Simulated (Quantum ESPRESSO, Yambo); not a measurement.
# GaN (F-43m): bands and cutoff in G0W0 with Yambo, part 2 of 2

Wanted: a converged G0W0 gap of GaN (F-43m), or an estimate of the limit.

Quantum ESPRESSO 7.5 and Yambo 5.3.0; PBE and many-body steps on it, plane waves. Known limits of the many-body steps: not at the basis limit; exchange with frozen shells missing; no spin-orbit coupling.

So far. Step 2 (Empty states on the mesh, 6×6×6 mesh, 155 bands): On this mesh the gap is 1.759 eV. Step 4 (27 bands, 74.8 eV): The gap on the mesh goes from 1.76 eV to 1.99 eV, a correction of +0.23 eV.

### Step 5. 68 bands, 142.9 eV

Level of this step: G0W0 on PBE, plane waves, norm-conserving pseudopotentials (Yambo).

Input file gw2.in:

```
HF_and_locXC
gw0
dyson
ppa
em1d
rim_cut
RandQpts= 1000000
RandGvec= 1 RL
EXXRLvcs= 72 Ry
VXCRLvcs= 288 Ry
Chimod= "HARTREE"
% BndsRnXp
 1 | 68 |
%
NGsBlkXp= 10.5 Ry
% LongDrXp
 1 | 1 | 1 |
%
% GbndRnge
 1 | 68 |
%
DysSolver= "n"
ExtendOut
PPAPntXp= 27.21138 eV
% QPkrange
 1 | 1 | 8 | 11 |
%
```

The run is started by

```console
$ OMP_NUM_THREADS=1 mpirun -n 4 yambo -F gw2.in -J gw2 -C gw2 > gw2.log
```

What it wrote:

```text
 Yambo, version 5.3.0

 [02] CORE Variables Setup
 =========================

  [... cell, symmetries and grids as in the set-up ...]

  [02.05] Energies & Occupations
  ==============================

  [X] === General ===
  [X] Electronic Temperature                        :  0.000000  0.000000 [eV K]
  [X] Bosonic    Temperature                        :  0.000000  0.000000 [eV K]
  [X] Finite Temperature mode                       : no
  [X] El. density                                   :  0.78645E+24 [cm-3]
  [X] Fermi Level                                   :  10.59023 [eV]

  [X] === Gaps and Widths ===
  [X] Conduction Band Min                           :  1.758709 [eV]
  [X] Valence Band Max                              :  0.000000 [eV]
  [X] Filled Bands                                  :   9
  [X] Empty Bands                                   :   10  155
  [X] Direct Gap                                    :  1.758709 [eV]
  [X] Direct Gap localized at k                     :  1
  [X] Indirect Gap                                  :  1.758709 [eV]
  [X] Indirect Gap between kpts                     :  1  1
  [X] Last valence band width                       :  3.415581 [eV]
  [X] 1st conduction band width                     :  4.786272 [eV]

 [03] Transferred momenta grid and indexing
 ==========================================

 IBZ Q-points                                      :  16
 BZ  Q-points                                      :  216

 K/Q-points units:
 rlu = crystal or reduced units; cc = cartesian coordinates; iku = interal k-units

 Q [ 1]         [rlu]:  0.000000  0.000000  0.000000
 Q [ 2]         [rlu]:  0.28534E-17  0.28534E-17  0.16667
 Q [ 3]         [rlu]:  0.57068E-17  0.57068E-17  0.33333
[...]
================================================

 [VXC] Plane waves :  12675
 [EXS] Plane waves :  1687

 QP @ state[ 1 ] K range:  1  1
 QP @ state[ 1 ] b range:   8  11

 [xc] Functional : Perdew, Burke & Ernzerhof(X)+Perdew, Burke & Ernzerhof(C)
 [xc] LIBXC used to calculate xc functional
  PP Number of Atomic Species                      :  2
  NLCC RL compoments                               :  12675
  PP Number of Atomic Species                      :  2
  NLCC RL compoments                               :  12675

 [xc] E_xc :  -11.71164 [Ha]
      E_xc :  -23.42327 [Ry]

  Local XC kind (lXC) : Perdew, Burke & Ernzerhof(X)+Perdew, Burke & Ernzerhof(C)
  Non-Local XC kind (nlXC) : Hartree-Fock

  Corrections @ K [1] :  [eV]
 <8|nlXC|8> = -21.19065 -0.29103E-16 <8|lXC|8> = -18.35590 -0.75527E-15
 <9|nlXC|9> = -21.19062  0.98428E-17 <9|lXC|9> = -18.35590  0.70806E-16
 <10|nlXC|10> = -10.05464  0.18812E-17 <10|lXC|10> = -13.89297 -0.18882E-15
 <11|nlXC|11> = -7.218003  0.74507E-18 <11|lXC|11> = -12.13462  0.18882E-15

 [08] Dyson equation: Newton solver
 ==================================

  [08.01] G0W0 (W PPA)
  ====================

  [  GW  ] Bands range     :    1   68
  [GW/PPA] G damping       :  0.100000 [eV]

  QP @ state[ 1 ] K range:  1  1
  QP @ state[ 1 ] b range:   8  11

   Sc/G bands                                       :    1   68
   Sc/G damping                                     :  0.100000 ev
   Sc bands terminator                              : no
   Sx RL components                                 :  1687

   QP @ state[ 1 ] K range                          :  1  1
   QP @ state[ 1 ] b range                          :   8  11
   GF energies kind                                 : Perdew, Burke & Ernzerhof(X)+Perdew, Burke & Ernzerhof(C)
   GF WF`s kind                                     : Perdew, Burke & Ernzerhof(X)+Perdew, Burke & Ernzerhof(C)
   Xs energies kind                                 : Perdew, Burke & Ernzerhof(X)+Perdew, Burke & Ernzerhof(C)
   Xs WF`s kind                                     : Perdew, Burke & Ernzerhof(X)+Perdew, Burke & Ernzerhof(C)

 [11] Game Over & Game summary
```

This step gave:

| Quantity | Value |
| --- | --- |
| G0W0 gap on the points computed | 2.029 eV |
| starting gap on the mesh | 1.759 eV |
| k of the valence top | 0, 0, 0 |
| k of the conduction bottom | 0, 0, 0 |
| least direct G0W0 gap on the computed points | 2.029 eV |
| Z at the valence top | 0.7946 |
| Z at the conduction bottom | 0.8186 |

Against G0W0 in Yambo (6×6×6 mesh, 27 bands, screening to 74.8 eV, Godby-Needs plasmon pole), the gap moves by +0.040 eV.

### Step 6. 155 bands, 217.7 eV

Input file gw3.in:

```
HF_and_locXC
gw0
dyson
ppa
em1d
rim_cut
RandQpts= 1000000
RandGvec= 1 RL
EXXRLvcs= 72 Ry
VXCRLvcs= 288 Ry
Chimod= "HARTREE"
% BndsRnXp
 1 | 155 |
%
NGsBlkXp= 16 Ry
% LongDrXp
 1 | 1 | 1 |
%
% GbndRnge
 1 | 155 |
%
DysSolver= "n"
ExtendOut
PPAPntXp= 27.21138 eV
% QPkrange
 1 | 1 | 8 | 11 |
%
```

The run is started by

```console
$ OMP_NUM_THREADS=1 mpirun -n 4 yambo -F gw3.in -J gw3 -C gw3 > gw3.log
```

What it wrote:

```text
 Yambo, version 5.3.0

 [02] CORE Variables Setup
 =========================

  [... cell, symmetries and grids as in the set-up ...]

  [02.05] Energies & Occupations
  ==============================

  [X] === General ===
  [X] Electronic Temperature                        :  0.000000  0.000000 [eV K]
  [X] Bosonic    Temperature                        :  0.000000  0.000000 [eV K]
  [X] Finite Temperature mode                       : no
  [X] El. density                                   :  0.78645E+24 [cm-3]
[...]
Sx RL components                                 :  1687

   QP @ state[ 1 ] K range                          :  1  1
   QP @ state[ 1 ] b range                          :   8  11
   GF energies kind                                 : Perdew, Burke & Ernzerhof(X)+Perdew, Burke & Ernzerhof(C)
   GF WF`s kind                                     : Perdew, Burke & Ernzerhof(X)+Perdew, Burke & Ernzerhof(C)
   Xs energies kind                                 : Perdew, Burke & Ernzerhof(X)+Perdew, Burke & Ernzerhof(C)
   Xs WF`s kind                                     : Perdew, Burke & Ernzerhof(X)+Perdew, Burke & Ernzerhof(C)

 [11] Game Over & Game summary
```

This step gave:

- G0W0 gap on the points computed: 2.140 eV
- starting gap on the mesh: 1.759 eV
- k of the valence top: 0, 0, 0
- k of the conduction bottom: 0, 0, 0
- least direct G0W0 gap on the computed points: 2.140 eV

Against G0W0 in Yambo (6×6×6 mesh, 68 bands, screening to 142.9 eV, Godby-Needs plasmon pole), the gap moves by +0.112 eV.

### Step 7. The runs together

```csv
run,mesh,bands,screening cutoff (eV),DFT gap (eV),gap on the mesh (eV),direct (eV)
"27 bands, 74.8 eV",6×6×6,27,74.8,1.759,1.988,1.988
"68 bands, 142.9 eV",6×6×6,68,142.9,1.759,2.029,2.029
"155 bands, 217.7 eV",6×6×6,155,217.7,1.759,2.140,2.140
```

### Step 8. Outcome

```json
{
  "27 bands, 74.8 eV": "1.988 eV",
  "68 bands, 142.9 eV": "2.029 eV",
  "155 bands, 217.7 eV": "2.140 eV",
  "known limits": "not at the basis limit; exchange with frozen shells missing; no spin-orbit coupling"
}
```

In words: From the first rung to the last the gap moves by +0.15 eV. The steps are not yet shrinking, so no limit is drawn. In the G0W0 runs levels were corrected at 1 k point alone, so a gap called «on the mesh» is the least over those, and an edge elsewhere would be missed. The norm-conserving file of at least one element keeps a d shell over frozen s and p shells of the same row. Exchange with those shells is missing from the self-energy, an error of 0.3 to 0.9 eV in cases checked, whose sign depends on which edge lies on those atoms. The many-body steps are scalar-relativistic: spin-orbit coupling is not in them.

[Paths, hosts, dates, memory and timing lines, banners, echoed tables and standing remarks are left out of the program output.]

[Logs are printed without paths, hosts, clocks, repeated set-up lines and the standing remarks that a program may print on its own settings, such as how far it seeks lower states.]

[Runs of the session that timed out or met a known fault of the program may be left out.]

[Hosts, paths, dates, database ids (printed as entryN), source tags and the programs' standing remarks are cut or masked in the printed files.]
